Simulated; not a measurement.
# Polarisability and absorbance of two-dimensional SrSn2N2 (model structure), part 2 of 2

Wanted: the polarisability per area and the absorbance of a SrSn2N2 (model structure) sheet. The cell was made here by substitution or stacking, whether or not such a phase is known.

DFT, PBE, plane-wave PAW, default files, scalar-relativistic, independent-particle optical response without local fields.

So far: The structure; Relaxation.

## 3. Ground state and bands

The self-consistent density comes first; it also tells whether there is a gap, which decides the occupations and the need for a Drude term.

This step: DFT, PBE, plane-wave PAW, default files, scalar-relativistic, ground state.

The cell differs from the one that the last finished run ended in (c 35.182 → 20.840 Å).

File input.yaml:

```yaml
crystal:
  lattice:
    - [3.4720377489, 5.7e-09, 0.0]
    - [-1.7360188794, 3.0068728906, 0.0]
    - [0.0, 0.0, 20.84]
  atoms:
    - { symbol: Sn, position: [0.0, 0.0, 0.3599535614] }
    - { symbol: Sn, position: [0.3333333333, 0.6666666667, 0.6400464386] }
    - { symbol: Sr, position: [0.6666666667, 0.3333333333, 0.5] }
    - { symbol: "N", position: [0.0, 0.0, 0.5808130106] }
    - { symbol: "N", position: [0.3333333333, 0.6666666667, 0.4191869894] }
kpoints:
  mp_grid: { grid: [9, 9, 1] }
  band_path:
    path:
      - [0.0, 0.0, 0.0]
      - [0.5, 0.0, 0.0]
      - [0.33333333, 0.33333333, 0.0]
      - [0.0, 0.0, 0.0]
    npoints: 20
scf:
  occupations: { method: fermi_dirac, width: 0.05 }
  n_extra_bands: 9
hamiltonian:
  xc: pbe
  pseudopotentials: { kind: paw }
output:
  forces: true
  stress: true
  populations: true
  write_bands: true
```

Run with:

```bash
$ dft run input.yaml --threads 4 --pin off --max-ram 8192MiB --backend cpu --events-out ev --progress --plain --runs-dir out
```

Numbers of over 12 decimals in the logs are rounded to 6 here.

The program printed:

```text
[...]
Crystal: 5 atoms, lattice volume = 217.569 Å³
Basis set: ecut = 420 eV, 4251 PW (Γ), exchange–correlation on 48×48×288 points (8 copies of the dense FFT grid, shifted against one another)
Bands: 33, of which v1, the nominal top of the filled ones, is band 24 counted from 1 (23 counted from 0)
Symmetry: 12 space group operations
[...]
k-points: 12 of 81
[...]
SCF iter   1: F=—  HF=-16361.527955 eV  |F-HF|=—  |Δ(HF+E_count)|=         —  Δρ=2.12e-3  dr2=5.42e-2  ethr=1.77e-3  ⟨swp⟩=12.0  Hψ=2609  notcnv=0  defer=6
[...]
SCF iter   8: F=-16361.516740 eV  HF=-16361.516740 eV  |F-HF|=3.82e-9  |Δ(HF+E_count)|=   6.04e-8  Δρ=1.27e-6  dr2=2.79e-9  ethr=2.08e-10  ⟨swp⟩=15.1  Hψ=2247  notcnv=0
SCF 1 converged in 8 iterations: F = -16361.516740 eV  dr2 = 2.79e-9
[...]
NSCF: frozen V_eff on 61 k-points
SCF converged after 8 iterations
Free energy (F): -16361.516740 eV
[...]
Internal energy: -16361.516740 eV  (E = F + TS)
E sigma→0 (E₀):  -16361.516740 eV
Fermi energy:    2.031366 eV
[...]
--- Forces (eV/Å), atoms counted from 1 ---
  atom   1  Sn     0.00000000     0.00000000     0.00039189
  atom   2  Sn    -0.00000000    -0.00000000    -0.00039189
  atom   3  Sr    -0.00000000    -0.00000000     0.00000000
  atom   4  N      0.00000000    -0.00000000     0.00053638
  atom   5  N     -0.00000000     0.00000000    -0.00053638
  max |Σ_I F_I| component: 5.78e-18 eV/Å
--- Stress (GPa, compression-positive) ---
       -0.015203       0.000000      -0.000000
        0.000000      -0.015203       0.000000
       -0.000000       0.000000      -0.000397
  P = ⅓ Tr σ = -0.0103 GPa (-0.103 kbar)
--- Band table (eV; the first three rows and the last of 12) ---
  k-point 0: bands = [... 20 lower, -0.0041, 0.4472, 0.4472, 1.0620, 2.9592, 3.5366, 5.2057, 6.1750, ... 5 higher]
  k-point 1: bands = [... 20 lower, -0.0764, 0.2734, 0.3097, 1.0228, 3.5949, 3.8586, 5.3163, 6.1513, ... 5 higher]
  k-point 2: bands = [... 20 lower, -0.3036, 0.0295, 0.5060, 0.8835, 4.2015, 4.6158, 5.2062, 5.5859, ... 5 higher]
  k-point 11: bands = [... 20 lower, -1.0777, -1.0777, 0.9168, 0.9168, 3.6606, 3.9003, 4.9759, 4.9759, ... 5 higher]
--- Löwdin populations: 5 sites ---
  site symbol       q [e]
     0     Sn     13.5043
     1     Sn     13.5043
     2     Sr      8.3527
     3      N      6.1136
     4      N      6.1136
  spilling = 0.008574 (of n_electrons = 48.000000)
```

Elapsed: 4.2 s, on 4 threads of Arm Neoverse V2, shared host; peak memory 0.59 GiB.

Reading the cycles: dr2 is the Hartree energy of the density residual (eV), the measure of convergence; HF is the Harris–Foulkes estimate of the energy, which meets the free energy F at convergence.

Numbers from this step:

- free energy: -16361.5167 eV
- Fermi energy: 2.031 eV
- gap by band count: 1.897 eV
- electrons: 48
- symmetry operations: 12
- gap on the k-mesh: 1.897 eV
- gap on the path: 1.773 eV
- least direct gap on the path: 1.783 eV

There is a gap, 1.77 eV on the path, so no carriers' term is needed.

The electronic bands at the labelled points (eV, zero at the Fermi level; v1 is the highest filled band, c1 the lowest empty one):

```csv
point,v4,v3,v2,v1,c1,c2,c3,c4
Γ,-2.04,-1.58,-1.58,-0.97,0.93,1.50,3.17,4.14
halfway,-2.41,-2.07,-1.52,-1.11,2.12,2.56,3.26,3.35
M,-2.86,-2.41,-1.70,-0.98,0.80,1.16,2.04,4.37
halfway,-3.30,-2.79,-1.38,-1.07,1.39,1.45,2.68,4.04
K,-3.11,-3.11,-1.11,-1.11,1.63,1.87,2.94,2.94
halfway,-2.75,-2.52,-1.28,-1.23,2.73,2.88,3.29,3.41
Γ,-2.04,-1.58,-1.58,-0.97,0.93,1.50,3.17,4.14
```

## 4. Spectrum

The spectrum is a sum over vertical transitions between filled and empty bands at the fixed density, so many empty bands are needed.

This step: DFT, PBE, plane-wave PAW, default files, scalar-relativistic, independent-particle optical response without local fields.

input.yaml, the sections that differ from step 3:

```yaml
kpoints:
  mp_grid: { grid: [9, 9, 1] }
scf:
  occupations: { method: fixed }
output:
  optics:
    e_range: [0, 15]
    de: 0.05
    sigma: 0.15
    nscf_kmesh: { grid: [12, 12, 1] }
    bands: { spectra_wanted_up_to: 15 }
# crystal, hamiltonian: as in step 3
```

The program printed:

```text
[...]
Crystal: 5 atoms, lattice volume = 217.569 Å³
Basis set: ecut = 420 eV, 4251 PW (Γ)
Bands: 29, of which v1, the nominal top of the filled ones, is band 24 counted from 1 (23 counted from 0)
Symmetry: 12 space group operations
[...]
k-points: 12 of 81
[...]
SCF iter   1: F=—  HF=-16361.528043 eV  |F-HF|=—  |Δ(HF+E_count)|=         —  Δρ=2.23e-3  dr2=6.55e-2  ethr=1.77e-3  ⟨swp⟩=6.0  Hψ=1593  notcnv=0  defer=36
[...]
SCF iter  10: F=-16361.516729 eV  HF=-16361.516729 eV  |F-HF|=5.46e-12  |Δ(HF+E_count)|=  6.00e-11  Δρ=3.66e-8  dr2=2.11e-12  ethr=1.00e-12  ⟨swp⟩=14.6  Hψ=1985  notcnv=0
SCF 1 converged in 10 iterations: F = -16361.516729 eV  dr2 = 2.11e-12
[...]
output.optics: what the bands over the 78 summed would add to eps1, eps2 and the energy-loss function is held between a lower and an upper bound (8 Lanczos steps). eps1, eps2 and their loss function (loss_summed_bands) are given on every row as the summed bands alone make them. Along an axis, on a row where the two bounds hold the loss function to about 1 % of the greater of itself and 0.5 % of |1/eps|, its cell (loss_completed) is given, with the completed eps1 and eps2 that it is formed of (a cell that is left empty reads nan in the table and null in the record). The two bounds hold it so along every axis on all 301 rows up to 15.000 eV. [rest of the remark cut]
SCF converged after 10 iterations
Free energy (F): -16361.516729 eV
[...]
Internal energy: -16361.516729 eV  (E = F + TS)
E sigma→0 (E₀):  -16361.516729 eV
Fermi energy:    1.062061 eV
[...]
--- Band table (eV; the first three rows and the last of 12) ---
  k-point 0: bands = [... 20 lower, -0.0041, 0.4472, 0.4472, 1.0621, 2.9593, 3.5367, 5.2059, 6.1773, ... 1 higher]
  k-point 1: bands = [... 20 lower, -0.0763, 0.2734, 0.3098, 1.0229, 3.5950, 3.8587, 5.3164, 6.1526, ... 1 higher]
  k-point 2: bands = [... 20 lower, -0.3035, 0.0296, 0.5061, 0.8835, 4.2016, 4.6159, 5.2064, 5.5860, ... 1 higher]
  k-point 11: bands = [... 20 lower, -1.0777, -1.0777, 0.9169, 0.9169, 3.6607, 3.9003, 4.9759, 4.9759, ... 1 higher]
```

The job ended after 24 s (4 threads; peak memory 1.2 GiB; 91 s of CPU time).

Read-outs, printed or worked out from the files:

* static polarisability along x: 7.363 Å
* onset (0.5 % absorbance, or the direct gap if higher): 1.783 eV
* strongest absorbance peak: 4.164 eV
* peak absorbance: 26.73 %
* least direct gap on the mesh: 1.783 eV
* bands summed: 78
* spectra valid up to: 21.55 eV
* program's estimate of the k-sum error in Im epsilon: 0.14 %
* electrons in the f-sum: 27.83

The absorbance of the free sheet, E ∥ x or y has structure finer than the step of the table below, so its rows give means over 0.5 eV, whole bins alone (the curve runs from 0 to 15 eV). Peaks (eV: height): 2.80: 24.5, 4.15: 26.7, 4.95: 23.2, 7.05: 17.3.

The absorbance of the free sheet, E ∥ x or y by photon energy; means over each step:

photon energy (eV), absorbance of the free sheet, E ∥ x or y (%) and a bar:
```
      1.0        0.0 
      1.5        0.1 
      2.0        2.3 ###
      2.5       10.6 ##############
      3.0       18.3 #########################
      3.5       15.3 #####################
      4.0       22.3 ##############################
      4.5       21.4 #############################
      5.0       21.9 #############################
      5.5       14.7 ####################
      6.0       12.9 #################
      6.5       16.2 ######################
      7.0       16.3 ######################
      7.5       11.6 ################
      8.0        8.7 ############
      8.5        9.8 #############
      9.0        9.0 ############
      9.5        8.2 ###########
     10.0        5.3 #######
     10.5        4.9 #######
     11.0        4.6 ######
     11.5        5.5 #######
     12.0        5.3 #######
     12.5        4.2 ######
     13.0        4.1 ######
     13.5        3.9 #####
     14.0        4.3 ######
     14.5        5.1 #######
```

The Im polarisability per area, E ∥ x or y has structure finer than the step of the table below, so its rows give means over 0.5 eV, whole bins alone (the curve runs from 0 to 15 eV). Peaks (eV: height): 2.80: 18.9, 4.15: 14.3.

The Im polarisability per area, E ∥ x or y by photon energy; means over each step:

photon energy (eV), Im polarisability per area, E ∥ x or y (Å) and a bar:
```
      1.0        0.0 
      1.5        0.1 
      2.0        1.9 #####
      2.5        7.8 ###################
      3.0       12.3 ##############################
      3.5        8.2 ####################
      4.0       11.6 ############################
      4.5        9.8 ########################
      5.0        9.0 ######################
      5.5        5.0 ############
      6.0        3.9 #########
      6.5        4.7 ############
      7.0        4.4 ###########
      7.5        2.8 #######
      8.0        1.9 #####
      8.5        2.0 #####
      9.0        1.7 ####
      9.5        1.5 ####
     10.0        0.9 ##
     10.5        0.8 ##
     11.0        0.7 ##
     11.5        0.8 ##
     12.0        0.7 ##
     12.5        0.6 #
     13.0        0.5 #
     13.5        0.5 #
     14.0        0.5 #
     14.5        0.6 #
```

Table of Re polarisability per area, E ∥ x or y by photon energy:

photon energy (eV), Re polarisability per area, E ∥ x or y (Å) and a bar from the least value:
```
      0.0        7.4 #################
      0.5        7.5 #################
      1.0        8.0 ##################
      1.5        9.4 ####################
      2.0       11.2 ######################
      2.5       16.2 ##############################
      3.0        1.4 #######
      3.5        5.0 #############
      4.0        6.3 ###############
      4.5       -1.3 ###
      5.0       -2.5 #
      5.5       -3.4 
      6.0       -1.7 ###
      6.5       -1.8 ##
      7.0       -2.2 ##
      7.5       -2.9 #
      8.0       -2.3 ##
      8.5       -1.9 ##
      9.0       -1.9 ##
      9.5       -2.0 ##
     10.0       -1.6 ###
     10.5       -1.4 ###
     11.0       -1.0 ####
     11.5       -0.9 ####
     12.0       -0.9 ####
     12.5       -0.8 ####
     13.0       -0.8 ####
     13.5       -0.6 ####
     14.0       -0.4 #####
     14.5       -0.4 #####
     15.0       -0.5 ####
```

## 5. Static response with local fields

Perturbation theory gives the static response with local fields and the functional's kernel, and it needs no empty bands.

This step: DFT, PBE, plane-wave PAW, default files, scalar-relativistic, static field response by perturbation theory with local fields.

input.yaml, the sections that differ from step 4:

```yaml
crystal:
  lattice:
    - [3.4720377489, 5.7e-09, 0.0]
    - [-1.7360188794, 3.0068728906, 0.0]
    - [0.0, 0.0, 20.84]
  atoms:
    - { symbol: Sn, position: [0.0, 0.0, 0.3599535614] }
    - { symbol: Sn, position: [0.3333333333, 0.6666666667, 0.6400464386] }
    - { symbol: Sr, position: [0.6666666667, 0.3333333333, 0.5] }
    - { symbol: "N", position: [0.0, 0.0, 0.5808130106] }
    - { symbol: "N", position: [0.3333333333, 0.6666666667, 0.4191869894] }
  periodic: [true, true, false]
dielectric: {}
# kpoints, scf, hamiltonian: as in step 4
# output: removed
```

The program printed:

```text
[...]
Warning: crystal.symmetry: narrowed to the stabiliser of the run's FFT grids — unitary ops 12 → 6. A dielectric: run reduces its k-points by its symmetry operations and, unless it solves one direction alone, fills in the field directions that it does not solve by them, which is exact only for operations that map its FFT grids onto themselves: under any other, a row that it fills in would bear another direction's share of the grids' error, or an atom's Born charges a like atom's. Excluded: 6 operations. The run can therefore solve more perturbations, solve them on more k-points, or both, and cost more. [rest of the remark cut]
[...]
Crystal: 5 atoms, lattice volume = 370.351 Å³
Basis set: ecut = 420 eV, 7217 PW (Γ), exchange–correlation on 48×48×480 points (8 copies of the dense FFT grid, shifted against one another)
Bands: 29, of which v1, the nominal top of the filled ones, is band 24 counted from 1 (23 counted from 0)
Symmetry: 12 space group operations
k-points: 25 of 81 (irreducible under 2 space group operations, time reversal used)
[...]
SCF iter   1: F=—  HF=-16361.527328 eV  |F-HF|=—  |Δ(HF+E_count)|=         —  Δρ=1.71e-3  dr2=6.60e-2  ethr=1.77e-3  ⟨swp⟩=9.2  Hψ=4304  notcnv=0  defer=77
[...]
SCF iter  10: F=-16361.516705 eV  HF=-16361.516705 eV  |F-HF|=8.19e-11  |Δ(HF+E_count)|=  8.55e-11  Δρ=7.51e-8  dr2=2.42e-11  ethr=1.00e-12  ⟨swp⟩=22.2  Hψ=5507  notcnv=0
SCF 1 converged in 10 iterations: F = -16361.516705 eV  dr2 = 2.42e-11
[...]
DFPT response loops at Γ: preconditioner auto → none (the input reference at scf.mixing.eps_inf says where Resta's filter doesn't serve); β = 0.50; Broyden in place of MSR1
── the response to a field inside a basis, on 10×10×1 k-points: an SCF that follows is theirs, and a resumed run solves both again ──
Bands: 25, of which v1, the nominal top of the filled ones, is band 24 counted from 1 (23 counted from 0)
k-points: 30 of 100 (irreducible under 2 space group operations, time reversal used)
[...]
Eigensolver: Dense (30 Hₖ)
SCF iter   1: F=—  HF=-16361.495930 eV  |F-HF|=—  |Δ(HF+E_count)|=         —  Δρ=9.11e-5  dr2=8.70e-6  ethr=1.00e-1
[...]
SCF iter   5: F=-16361.495938 eV  HF=-16361.495938 eV  |F-HF|=8.23e-9  |Δ(HF+E_count)|=   2.69e-8  Δρ=2.03e-6  dr2=8.78e-9  ethr=7.68e-10
SCF 1 converged in 5 iterations: F = -16361.495938 eV  dr2 = 8.78e-9
[...]
SCF converged after 10 iterations
Free energy (F): -16361.516705 eV
[...]
Internal energy: -16361.516705 eV  (E = F + TS)
E sigma→0 (E₀):  -16361.516705 eV
Fermi energy:    -5.489612 eV
[...]
--- Band table (eV; the first three rows and the last of 25) ---
  k-point 0: bands = [... 20 lower, -6.5558, -6.1044, -6.1044, -5.4896, -3.5924, -3.0152, -1.3453 (-1.3453°), -0.3053, ... 1 higher]
  k-point 1: bands = [... 20 lower, -6.6280, -6.2783, -6.2419, -5.5288, -2.9567, -2.6932, -1.2351 (-1.2351°), -0.4194, ... 1 higher]
  k-point 2: bands = [... 20 lower, -6.8552, -6.5221, -6.0456, -5.6682, -2.3502, -1.9357, -1.3461, -0.9656, ... 1 higher]
  k-point 24: bands = [... 20 lower, -7.9896, -7.3531, -5.7548, -5.6921, -2.3552, -2.2486, -1.2898, -1.2135, ... 1 higher]
  ° read free of the cell's end (the report's vacuum.weakly_bound_levels)
--- Dielectric response (ions clamped): 3 representative field directions + reference, inside a basis on a mesh of 100 k-points (Σ response iterations 21) ---
  ε∞ (high-frequency dielectric tensor):
        3.437879     0.000000     0.000000
        0.000000     3.437879     0.000000
        0.000000     0.000000     1.235128
  α∞ (the layer's polarisability for a field applied outside it; Å, Gaussian; ε∞ is over the cell's 35.474 Å):
        6.882016     0.000000     0.000000
        0.000000     6.882016     0.000000
        0.000000     0.000000     0.663755
  Born effective charges Z* (e; rows j = field, columns β = displacement):
    site 0:
         2.58424    0.00000    0.00000
         0.00000    2.58424    0.00000
         0.00000    0.00000    0.17622
    site 1:
         2.58424    0.00000    0.00000
         0.00000    2.58424    0.00000
         0.00000    0.00000    0.17622
    site 2:
         2.10516    0.00000    0.00000
         0.00000    2.10516    0.00000
         0.00000    0.00000    0.41356
    site 3:
        -3.63681   -0.00000   -0.00000
        -0.00000   -3.63681   -0.00000
        -0.00000   -0.00000   -0.38300
    site 4:
        -3.63681   -0.00000   -0.00000
        -0.00000   -3.63681   -0.00000
        -0.00000   -0.00000   -0.38300
  Z* charge neutrality: 9.633e-3 e pre-enforcement
  solved inside a basis spanned on kpoints, on 10×10×1 k-points, its susceptibility summed on 14×14×1: ε∞ is read to err by 1.5e-2, Z* by 2.0e-2 e (field_mesh: kpoints solves on kpoints); Z* is corrected for what the basis lacks
```

The job ended after 76 s (4 threads; peak memory 1.8 GiB).

This step gave:

* static polarisability along x: 6.882 Å

Polarisability per area with local fields (Å):

```
6.88 0.00 0.00
0.00 6.88 0.00
0.00 0.00 0.66
```

Diagonal elements. Born, by row:

| atom | Z*xx (e) | Z*yy (e) | Z*zz (e) |
| --- | --- | --- | --- |
| Sn1 | 2.584 | 2.584 | 0.176 |
| Sn2 | 2.584 | 2.584 | 0.176 |
| Sr3 | 2.105 | 2.105 | 0.414 |
| N4 | -3.637 | -3.637 | -0.383 |
| N5 | -3.637 | -3.637 | -0.383 |

The principal values of the polarisability per area with local fields are 0.66, 6.88 and 6.88 Å.

## 6. Outcome

* gap on the path: 1.77 eV
* least direct gap on the path: 1.78 eV
* static polarisability along x: 7.36 Å
* onset (0.5 % absorbance, or the direct gap if higher): 1.78 eV
* strongest absorbance peak: 4.16 eV
* peak absorbance: 26.7 %
* static polarisability along x (static response with local fields): 6.88 Å

What this shows: At this level (PBE, independent particles) the SrSn2N2 sheet has a static in-plane polarisability of 7.36 Å (6.88 Å with local fields) and absorbs 3.8 % of green light at normal incidence. The gap on the path, 1.77 eV, is indirect by a hair: the least direct gap lies 10 meV higher. Lines 0.15 eV wide carry a tail of absorption under the direct gap, past the threshold already at 1.70 eV. In the base run the highest peak of the absorbance is 26.7 % of normally incident light, at 4.16 eV (E ∥ x, up to 15 eV). With local fields and the functional's kernel the static response is 6.88 against 7.36 for independent particles (-7 %). In the base spectrum excitons and phonon-assisted transitions are missing, and so are local fields; PBE gaps are as a rule too small, which pulls the onset down and the polarisability up. In the base run ε includes the program's bounded estimate of what the bands above those summed add. Spin-orbit coupling is left out although heavy atoms are present. In the base run the cell is 20.8 Å high, and the in-plane polarisability is (ε − 1) times that height over 4π; a run in another cell uses its own height.

[Logs are printed without paths, hosts, clocks, repeated set-up lines and the standing remarks that a program may print on its own settings, such as how far it seeks lower states.]

[Hosts, paths, dates, database ids (printed as entryN), source tags and the programs' standing remarks are cut or masked in the printed files.]
